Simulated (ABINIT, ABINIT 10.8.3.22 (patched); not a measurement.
# CaF2 (Fluorite): RPA correlation energy against the basis

Aim: the RPA correlation energy of CaF2 (Fluorite) as bands and response cutoff rise.

Method: LDA and many-body steps on it, plane waves, in ABINIT 10.8.3.22 (patched build).

## Step 1: The structure

Symmetry: Fm-3m, No. 225, cubic system. Conventional cell: a = 5.462 Å, b = 5.462 Å, c = 5.462 Å, α = 90.00°, β = 90.00°, γ = 90.00°. Nearest to Ca lie 8 F at 2.37 Å. F has 4 Ca at 2.37 Å nearest. Farther neighbours and most contacts between anions are not listed.

The cell and positions come from the Crystallography Open Database and are kept as given unless a step says otherwise.

## Step 2: Empty states on the mesh, 4×4×4 mesh, 145 bands

This step: ABINIT 10.8.3.22 (patched build); DFT, LDA, plane waves, norm-conserving pseudopotentials.

The sums over transitions need many empty states on a uniform mesh; this step solves for them.

Input file run.abi:

```
acell 3*1.0 Angstrom
rprim 
  0.000000000000 2.731000000000 2.731000000000
  2.731000000000 0.000000000000 2.731000000000
  2.731000000000 2.731000000000 -0.000000000000
ntypat 2
znucl 20 9
natom 3
typat 1 2 2
xred 
  0.000000000000 0.000000000000 0.000000000000
  0.250000000000 0.250000000000 0.250000000000
  0.750000000000 0.750000000000 0.750000000000
pp_dirpath "pseudos"
pseudos "Ca.upf, F.upf"
ecut 36
ngkpt 4 4 4
nshiftk 1
shiftk 0 0 0
kptopt 1
chksymbreak 0
iscf -2
irdden 1
istwfk *1
nband 145
nbdbuf 12
tolwfr 1e-09
nstep 60
prtvol 0
indata_prefix "in"
outdata_prefix "out"
tmpdata_prefix "tmp"
```

On the command line:

```sh
$ abinit run.abi > log
```

Numbers of over 12 decimals in the logs are rounded to 6 here.

Log:

```text
.Version 10.8.3.22 of ABINIT. v10.8.2 released Aug 2026.

 Symmetries : space group Fm -3 m (#225); Bravais cF (face-center cubic)
[... echo of the input left out ...]
== DATASET  1 ==================================================================
-   mpi_nproc: 1, omp_nthreads: -1 (-1 if OMP is not activated)

--- !DatasetInfo
iteration_state: {dtset: 1, }
dimensions: {natom: 3, nkpt: 8, mband: 145, nsppol: 1, nspinor: 1, nspden: 1, mpw: 2874, }
cutoff_energies: {ecut:  36.0, pawecutdg:  -1.0, }
electrons: {nelect:   2.40000000E+01, charge:   0.00000000E+00, occopt:   1.00000000E+00, tsmear:   1.00000000E-02, }

 Real(R)+Recip(G) space primitive vectors, cartesian coordinates (Bohr,Bohr^-1):
 R(1)=  0.0000000  5.1608420  5.1608420  G(1)= -0.0968834  0.0968834  0.0968834
 R(2)=  5.1608420  0.0000000  5.1608420  G(2)=  0.0968834 -0.0968834  0.0968834
 R(3)=  5.1608420  5.1608420  0.0000000  G(3)=  0.0968834  0.0968834 -0.0968834
 Unit cell volume ucvol=  2.7491073E+02 bohr^3
 Angles (23,13,12)=  6.00000000E+01  6.00000000E+01  6.00000000E+01 degrees

 getcut: wavevector=  0.0000  0.0000  0.0000  ngfft=  40  40  40
         ecut(hartree)=     36.000   => boxcut(ratio)=   2.02912

--- Pseudopotential description ------------------------------------------------
- Ca Generated using ONCVPSP code by D. R. Hamann
- 20.00000  10.00000  180309                  znucl, zion, pspdat
12 -1012 2 -1 1724                            pspcod,pspxc,lmax,lloc,mmax
     nproj     2     2     2
  pspatm : epsatm=   12.51424511
         --- l  ekb(1:nproj) -->
             0   10.026170    0.975458
             1    2.942990    0.445396
             2   -3.490458   -1.115963
 pspatm: atomic psp has been read  and splines computed

- F Generated using ONCVPSP code by D. R. Hamann
-  9.00000   7.00000  201202                  znucl, zion, pspdat
12 -1012 2 -1 824                             pspcod,pspxc,lmax,lloc,mmax
     nproj     2     2     1
  pspatm : epsatm=    4.94580260
         --- l  ekb(1:nproj) -->
[...]
2   -2.364936
 pspatm: atomic psp has been read  and splines computed

--------------------------------------------------------------------------------

================================================================================
 prteigrs : about to open file out_EIG
 Non-SCF case, kpt    1 (  0.00000  0.00000  0.00000), residuals and eigenvalues=
  7.76E-11  8.19E-11  7.75E-11  1.12E-10  3.33E-10  7.68E-10  1.10E-10  1.54E-10
  5.82E-10  1.85E-10  1.73E-10  4.71E-10  3.51E-11  1.61E-10  1.67E-10  1.05E-10
  2.19E-10  1.52E-10  6.31E-11  6.29E-11  6.85E-10  6.85E-11  8.94E-11  4.33E-10
[...]
5.80E-04
 -1.2773E+00 -6.8833E-01 -6.5831E-01 -5.8570E-01 -5.8570E-01 -5.8570E-01
 -5.1568E-02 -5.1568E-02 -5.1568E-02  1.8025E-02  1.8025E-02  1.8025E-02
  2.8283E-01  3.6068E-01  3.6068E-01  4.3939E-01  4.3939E-01  4.3939E-01
[...]
4.2229E+00  4.2229E+00  4.2229E+00  4.2400E+00  4.2400E+00  4.2400E+00
  4.2808E+00  4.2808E+00  4.4047E+00  4.4060E+00  4.4117E+00  4.4121E+00
  4.4357E+00
 prteigrs : prtvol=0 or 1, do not print more k-points.

--- !ResultsGS
iteration_state: {dtset: 1, }
comment   : Summary of ground state results
lattice_vectors:
- [  0.0000000,   5.1608420,   5.1608420, ]
- [  5.1608420,   0.0000000,   5.1608420, ]
- [  5.1608420,   5.1608420,  -0.0000000, ]
lattice_lengths: [   7.29853,    7.29853,    7.29853, ]
lattice_angles: [ 60.000,  60.000,  60.000, ] # degrees, (23, 13, 12)
lattice_volume:   2.7491073E+02
convergence: {deltae:  0.000E+00, res2:  0.000E+00, residm:  9.920E-10, diffor:  0.000E+00, }
etotal    :  -8.80996353E+01
entropy   :   0.00000000E+00
fermie    :   2.74869346E-02
cartesian_stress_tensor: null
pressure_GPa: null
xred      :
- [  0.0000E+00,   0.0000E+00,   0.0000E+00, Ca]
- [  2.5000E-01,   2.5000E-01,   2.5000E-01,  F]
- [  7.5000E-01,   7.5000E-01,   7.5000E-01,  F]
cartesian_forces: null
force_length_stats: {min: null, max: null, mean: null, }

 Integrated electronic density in atomic spheres:
 ------------------------------------------------
 Atom  Sphere_radius  Integrated_density
[...]
================================================================================

 ----iterations are completed or convergence reached----

 Mean square residual over all n,k,spin=   32.431E-11; max=  99.199E-11
 reduced coordinates (array xred) for    3 atoms
[...]
0.250000000000      0.250000000000      0.250000000000
       0.750000000000      0.750000000000      0.750000000000

 cartesian coordinates (angstrom) at end:
    1      0.000000     0.000000     0.000000
    2      1.365500     1.365500     1.365500
    3      4.096500     4.096500     4.096500
 length scales=  1.889726125908  1.889726125908  1.889726125908 bohr
              =  1.000000000000  1.000000000000  1.000000000000 angstroms
 prteigrs : about to open file out_EIG
 Eigenvalues (hartree) for nkpt=   8  k points:
 kpt#   1, nband=145, wtk=  0.01563, kpt=  0.0000  0.0000  0.0000 (reduced coord)
[...]
4.14116    4.16765    4.16765    4.16765    4.22288    4.22288    4.22288    4.24004
   4.24004    4.24004    4.28080    4.28080    4.40472    4.40602    4.41167    4.41212
   4.43572
 prteigrs : prtvol=0 or 1, do not print more k-points.

== END DATASET(S) ==============================================================
================================================================================

 -outvars: echo values of variables after computation  --------
            nband         145
             nkpt           8
          spgroup         225
 [... the other variables as echoed above ...]

 Calculation completed.
```

The job ended after 97 s (1 MPI rank of Arm Neoverse V1, shared host; peak memory 0.12 GiB).

Numbers from this step:

```yaml
gap: 6.948 eV
k_of_the_valence_top: 0.5, 0.5, 0
k_of_the_conduction_bottom: 0, 0, 0
least_direct_gap: 7.206 eV
k_points_computed: 8
lowest_point_of_the_top_converged_band_above_the_valence_top: 111.3308 eV
```

On this mesh the gap is 6.948 eV.

The density comes from a self-consistent run that is not shown.

## Step 3: RPA energy: 4×4×4 mesh, 31 bands, screening to 43.5 eV

The RPA dielectric matrix is built and inverted for each q.

This step: RPA screening on LDA, plane waves, norm-conserving pseudopotentials.

run.abi: that of step 2 with these lines changed.

```diff
@@ -21,10 +21,15 @@
 chksymbreak 0
-iscf -2
-irdden 1
 istwfk *1
-nband 145
-nbdbuf 12
-tolwfr 1e-09
-nstep 60
-prtvol 0
+occopt 1
+irdwfk 1
+optdriver 3
+nband 31
+ecuteps 1.6
+inclvkb 2
+awtr 1
+symchi 1
+gwcalctyp 1
+nfreqre 0
+nfreqim 8
+gwrpacorr 1
 indata_prefix "in"
```

On the command line:

```sh
$ abinit run.abi > log
```

Log:

```text
.Version 10.8.3.22 of ABINIT. v10.8.2 released Aug 2026.

 Symmetries : space group Fm -3 m (#225); Bravais cF (face-center cubic)
[... echo of the input left out ...]
== DATASET  1 ==================================================================
-   mpi_nproc: 1, omp_nthreads: -1 (-1 if OMP is not activated)

--- !DatasetInfo
iteration_state: {dtset: 1, }
dimensions: {natom: 3, nkpt: 8, mband: 31, nsppol: 1, nspinor: 1, nspden: 1, mpw: 2874, }
cutoff_energies: {ecut:  36.0, pawecutdg:  -1.0, }
electrons: {nelect:   2.40000000E+01, charge:   0.00000000E+00, occopt:   1.00000000E+00, tsmear:   1.00000000E-02, }

 SCREENING: Calculation of the susceptibility and dielectric matrices

 Based on a program developped by R.W. Godby, V. Olevano, G. Onida, and L. Reining.
 Incorporated in ABINIT by V. Olevano, G.-M. Rignanese, and M. Torrent.
.Using double precision arithmetic ; gwpc =  8

[... cell and pseudopotentials left out ...]
--------------------------------------------------------------------------------

 ==== K-mesh for the wavefunctions ====
 Number of points in the irreducible wedge :     8
[... list of points left out ...]
 Together with 48 symmetry operations and time-reversal symmetry
 yields    64 points in the full Brillouin Zone.

 ==== Q-mesh for the screening function ====
 Number of points in the irreducible wedge :     8
[... list of points left out ...]
 Together with 48 symmetry operations and time-reversal symmetry
 yields    64 points in the full Brillouin Zone.

 setmesh: FFT mesh size selected  =    24x   24x   24
          total number of points  =        13824

 vcoul_init : cutoff-mode = AUXILIARY_FUNCTION
 q-points for optical limit:   1
     1)      0.000010    0.000020    0.000030

- screening: taking advantage of time-reversal symmetry
- Maximum band index for partially occupied states nbvw = 12
- Remaining bands to be divided among processors   nbcw = 19
- Number of bands treated by each node ~19

 Number of electrons calculated from density =   24.0000; Expected =   24.0000
 average of density, n =  0.087301
 r_s =    1.3984
 omega_plasma =   28.5013 [eV]

 calculating chi0 at frequencies [eV] :
  1    0.000000E+00    0.000000E+00
  2    0.000000E+00    1.343289E+03
  3    0.000000E+00    2.404413E+02
[...]
8    0.000000E+00    3.079585E+00
  9    0.000000E+00    5.512287E-01

--------------------------------------------------------------------------------
  q-point number  1        q = ( 0.000000, 0.000000, 0.000000) [r.l.u.]
--------------------------------------------------------------------------------
[... chi0 elements left out ...]
  [... further frequencies ...]

 For q-point:  0.000010 0.000020 0.000030
  dielectric constant =   2.2461
  dielectric constant without local fields =   2.3515

  Average fulfillment of the sum rule on Im[epsilon] for q-point    1 :     27.71  [%]
[... wings left out ...]
  q-point number  2        q = ( 0.250000, 0.000000, 0.000000) [r.l.u.]
--------------------------------------------------------------------------------
[... chi0 elements left out ...]
  [... further frequencies ...]

  Average fulfillment of the sum rule on Im[epsilon] for q-point    2 :     43.97  [%]

 [... 6 further q-points ...]
```

It took 11 s on 1 MPI rank; peak memory 0.17 GiB.

This step gave:

- ε∞ with local fields, on this mesh, along the program's q direction: 2.246
- the same without local fields: 2.352
- plasma frequency: 28.50 eV
- plane waves in the screening matrix: 27
- RPA correlation energy: -5.389 eV

Local fields lower ε∞ by 4 %. On a Γ-centred mesh this coarse the value itself is usually too large, while a short band sum pulls it down.

## Step 4: RPA energy: 4×4×4 mesh, 54 bands, screening to 70.7 eV

run.abi: that of step 3 with these lines changed.

```diff
@@ -25,4 +25,4 @@
 optdriver 3
-nband 31
-ecuteps 1.6
+nband 54
+ecuteps 2.6
 inclvkb 2
```

On the command line:

```sh
$ abinit run.abi > log
```

Log:

```text
.Version 10.8.3.22 of ABINIT. v10.8.2 released Aug 2026.

 Symmetries : space group Fm -3 m (#225); Bravais cF (face-center cubic)
[... echo of the input left out ...]
== DATASET  1 ==================================================================
-   mpi_nproc: 1, omp_nthreads: -1 (-1 if OMP is not activated)

--- !DatasetInfo
iteration_state: {dtset: 1, }
dimensions: {natom: 3, nkpt: 8, mband: 54, nsppol: 1, nspinor: 1, nspden: 1, mpw: 2874, }
cutoff_energies: {ecut:  36.0, pawecutdg:  -1.0, }
electrons: {nelect:   2.40000000E+01, charge:   0.00000000E+00, occopt:   1.00000000E+00, tsmear:   1.00000000E-02, }

 SCREENING: Calculation of the susceptibility and dielectric matrices

 Based on a program developped by R.W. Godby, V. Olevano, G. Onida, and L. Reining.
 Incorporated in ABINIT by V. Olevano, G.-M. Rignanese, and M. Torrent.
.Using double precision arithmetic ; gwpc =  8

[... cell and pseudopotentials left out ...]
--------------------------------------------------------------------------------

 ==== K-mesh for the wavefunctions ====
 Number of points in the irreducible wedge :     8
[...]
- Number of bands treated by each node ~42

 Number of electrons calculated from density =   24.0000; Expected =   24.0000
 average of density, n =  0.087301
 r_s =    1.3984
 omega_plasma =   28.5013 [eV]

 calculating chi0 at frequencies [eV] :
  1    0.000000E+00    0.000000E+00
  2    0.000000E+00    1.343289E+03
  3    0.000000E+00    2.404413E+02
[...]
8    0.000000E+00    3.079585E+00
  9    0.000000E+00    5.512287E-01

--------------------------------------------------------------------------------
  q-point number  1        q = ( 0.000000, 0.000000, 0.000000) [r.l.u.]
--------------------------------------------------------------------------------
[... chi0 elements left out ...]
  [... further frequencies ...]

 For q-point:  0.000010 0.000020 0.000030
  dielectric constant =   2.2551
  dielectric constant without local fields =   2.4107

  Average fulfillment of the sum rule on Im[epsilon] for q-point    1 :     44.77  [%]
[... wings left out ...]
  q-point number  2        q = ( 0.250000, 0.000000, 0.000000) [r.l.u.]
--------------------------------------------------------------------------------
[... chi0 elements left out ...]
  [... further frequencies ...]

  Average fulfillment of the sum rule on Im[epsilon] for q-point    2 :     58.28  [%]

 [... 6 further q-points ...]
```

Elapsed: 27 s, on 1 MPI rank; peak memory 0.19 GiB.

Numbers from this step:

```yaml
eps_infinity_with_local_fields_on_this_mesh_along_the_program_s_q_direction: 2.255
the_same_without_local_fields: 2.411
plasma_frequency: 28.50 eV
plane_waves_in_the_screening_matrix: 59
rpa_correlation_energy: -11.57 eV
```

## Step 5: RPA energy: 4×4×4 mesh, 90 bands, screening to 108.8 eV

run.abi: that of step 4 with these lines changed.

```diff
@@ -25,4 +25,4 @@
 optdriver 3
-nband 54
-ecuteps 2.6
+nband 90
+ecuteps 4
 inclvkb 2
```

On the command line:

```sh
$ abinit run.abi > log
```

Log:

```text
.Version 10.8.3.22 of ABINIT. v10.8.2 released Aug 2026.

 Symmetries : space group Fm -3 m (#225); Bravais cF (face-center cubic)
[... echo of the input left out ...]
== DATASET  1 ==================================================================
-   mpi_nproc: 1, omp_nthreads: -1 (-1 if OMP is not activated)

--- !DatasetInfo
iteration_state: {dtset: 1, }
dimensions: {natom: 3, nkpt: 8, mband: 90, nsppol: 1, nspinor: 1, nspden: 1, mpw: 2874, }
cutoff_energies: {ecut:  36.0, pawecutdg:  -1.0, }
[...]
[... chi0 elements left out ...]
  [... further frequencies ...]

 For q-point:  0.000010 0.000020 0.000030
  dielectric constant =   2.2491
  dielectric constant without local fields =   2.4285

  Average fulfillment of the sum rule on Im[epsilon] for q-point    1 :     60.19  [%]
[... wings left out ...]
  q-point number  2        q = ( 0.250000, 0.000000, 0.000000) [r.l.u.]
--------------------------------------------------------------------------------
[... chi0 elements left out ...]
  [... further frequencies ...]

  Average fulfillment of the sum rule on Im[epsilon] for q-point    2 :     70.45  [%]

 [... 6 further q-points ...]
```

It took 68 s on 1 MPI rank; peak memory 0.28 GiB.

Numbers from this step:

* ε∞ with local fields, on this mesh, along the program's q direction: 2.249
* the same without local fields: 2.429
* plasma frequency: 28.50 eV
* plane waves in the screening matrix: 113
* RPA correlation energy: -17.73 eV

## Step 6: RPA energy: 4×4×4 mesh, 133 bands, screening to 144.2 eV

run.abi: that of step 5 with these lines changed.

```diff
@@ -25,4 +25,4 @@
 optdriver 3
-nband 90
-ecuteps 4
+nband 133
+ecuteps 5.3
 inclvkb 2
```

On the command line:

```sh
$ abinit run.abi > log
```

Log:

```text
.Version 10.8.3.22 of ABINIT. v10.8.2 released Aug 2026.

 Symmetries : space group Fm -3 m (#225); Bravais cF (face-center cubic)
[... echo of the input left out ...]
== DATASET  1 ==================================================================
-   mpi_nproc: 1, omp_nthreads: -1 (-1 if OMP is not activated)

--- !DatasetInfo
iteration_state: {dtset: 1, }
dimensions: {natom: 3, nkpt: 8, mband: 133, nsppol: 1, nspinor: 1, nspden: 1, mpw: 2874, }
cutoff_energies: {ecut:  36.0, pawecutdg:  -1.0, }
[...]
[... chi0 elements left out ...]
  [... further frequencies ...]

 For q-point:  0.000010 0.000020 0.000030
  dielectric constant =   2.2481
  dielectric constant without local fields =   2.4330

  Average fulfillment of the sum rule on Im[epsilon] for q-point    1 :     69.40  [%]
[... wings left out ...]
  q-point number  2        q = ( 0.250000, 0.000000, 0.000000) [r.l.u.]
--------------------------------------------------------------------------------
[... chi0 elements left out ...]
  [... further frequencies ...]

  Average fulfillment of the sum rule on Im[epsilon] for q-point    2 :     77.42  [%]

 [... 6 further q-points ...]
```

Wall time 2.8 min (1 MPI rank); peak memory 0.44 GiB.

This step gave:

* ε∞ with local fields, on this mesh, along the program's q direction: 2.248
* the same without local fields: 2.433
* plasma frequency: 28.50 eV
* plane waves in the screening matrix: 169
* RPA correlation energy: -22.10 eV

## Step 7: RPA energy: 4×4×4 mesh, 54 bands, screening to 136.1 eV, 4 frequencies

run.abi: that of step 6 with these lines changed.

```diff
@@ -25,4 +25,4 @@
 optdriver 3
-nband 133
-ecuteps 5.3
+nband 54
+ecuteps 5
 inclvkb 2
@@ -32,3 +32,3 @@
 nfreqre 0
-nfreqim 8
+nfreqim 4
 gwrpacorr 1
```

On the command line:

```sh
$ abinit run.abi > log
```

Log:

```text
.Version 10.8.3.22 of ABINIT. v10.8.2 released Aug 2026.

 Symmetries : space group Fm -3 m (#225); Bravais cF (face-center cubic)
[... echo of the input left out ...]
== DATASET  1 ==================================================================
-   mpi_nproc: 1, omp_nthreads: -1 (-1 if OMP is not activated)

--- !DatasetInfo
iteration_state: {dtset: 1, }
dimensions: {natom: 3, nkpt: 8, mband: 54, nsppol: 1, nspinor: 1, nspden: 1, mpw: 2874, }
cutoff_energies: {ecut:  36.0, pawecutdg:  -1.0, }
[...]
[... chi0 elements left out ...]
  [... further frequencies ...]

 For q-point:  0.000010 0.000020 0.000030
  dielectric constant =   2.2374
  dielectric constant without local fields =   2.4107

  Average fulfillment of the sum rule on Im[epsilon] for q-point    1 :     42.06  [%]
[... wings left out ...]
  q-point number  2        q = ( 0.250000, 0.000000, 0.000000) [r.l.u.]
--------------------------------------------------------------------------------
[... chi0 elements left out ...]
  [... further frequencies ...]

  Average fulfillment of the sum rule on Im[epsilon] for q-point    2 :     56.98  [%]

 [... 6 further q-points ...]
```

Wall time 37 s (1 MPI rank); peak memory 0.22 GiB.

This step gave:

| Item | Value |
| --- | --- |
| ε∞ with local fields, on this mesh, along the program's q direction | 2.237 |
| the same without local fields | 2.411 |
| plasma frequency | 28.50 eV |
| plane waves in the screening matrix | 137 |
| RPA correlation energy | -15.00 eV |

## Step 8: The rungs together

Times are wall times on 1 MPI rank of Arm Neoverse V1, shared host, good to a factor of about two.

| bands | cutoff (eV) | plane waves | frequencies | E_c (eV/atom) | time |
| --- | --- | --- | --- | --- | --- |
| 31 | 43.5 | 27 | 8 | -1.796 | 11 s |
| 54 | 70.7 | 59 | 8 | -3.857 | 27 s |
| 90 | 108.8 | 113 | 8 | -5.911 | 68 s |
| 133 | 144.2 | 169 | 8 | -7.367 | 2.8 min |
| 54 | 136.1 | 137 | 4 | -4.999 | 37 s |

## Step 9: Summary of results

| Quantity | Value |
| --- | --- |
| 4×4×4 mesh, 31 bands, screening to 43.5 eV | -1.796 eV/atom |
| 4×4×4 mesh, 54 bands, screening to 70.7 eV | -3.857 eV/atom |
| 4×4×4 mesh, 90 bands, screening to 108.8 eV | -5.911 eV/atom |
| 4×4×4 mesh, 133 bands, screening to 144.2 eV | -7.367 eV/atom |
| limit by the two highest rungs | -10.14 eV/atom |

What this shows: Rows off the diagonal of bands and cutoff are checks and stay out of the ladder. The energy is still falling: −1.456 eV/atom over the last rung. A line in cutoff^(−3/2) puts the limit near -10.14 eV/atom, 38 % beyond the top rung; the pair below gives -8.17, so the estimate is rough. The value holds the valence electrons of these pseudopotentials alone, on one mesh; differences between structures converge far faster than the total.

[Paths, hosts, dates, memory and timing lines, banners, echoed tables and standing remarks are left out of the program output.]

[Logs are printed without paths, hosts, clocks, repeated set-up lines and the standing remarks that a program may print on its own settings, such as how far it seeks lower states.]

[Runs of the session that timed out or met a known fault of the program may be left out.]

[Hosts, paths, dates, database ids (printed as entryN), source tags and the programs' standing remarks are cut or masked in the printed files.]

[G0W0 gaps are taken among the corrected bands and points alone; a level outside them can change the order at an edge.]

[Where the unnamed code stands beside ABINIT at settings called matched, ABINIT's density can come from a denser mesh and the files from another edition; pairs whose starting gaps differed by over 0.03 eV were left out, so agreement reads better than it is.]
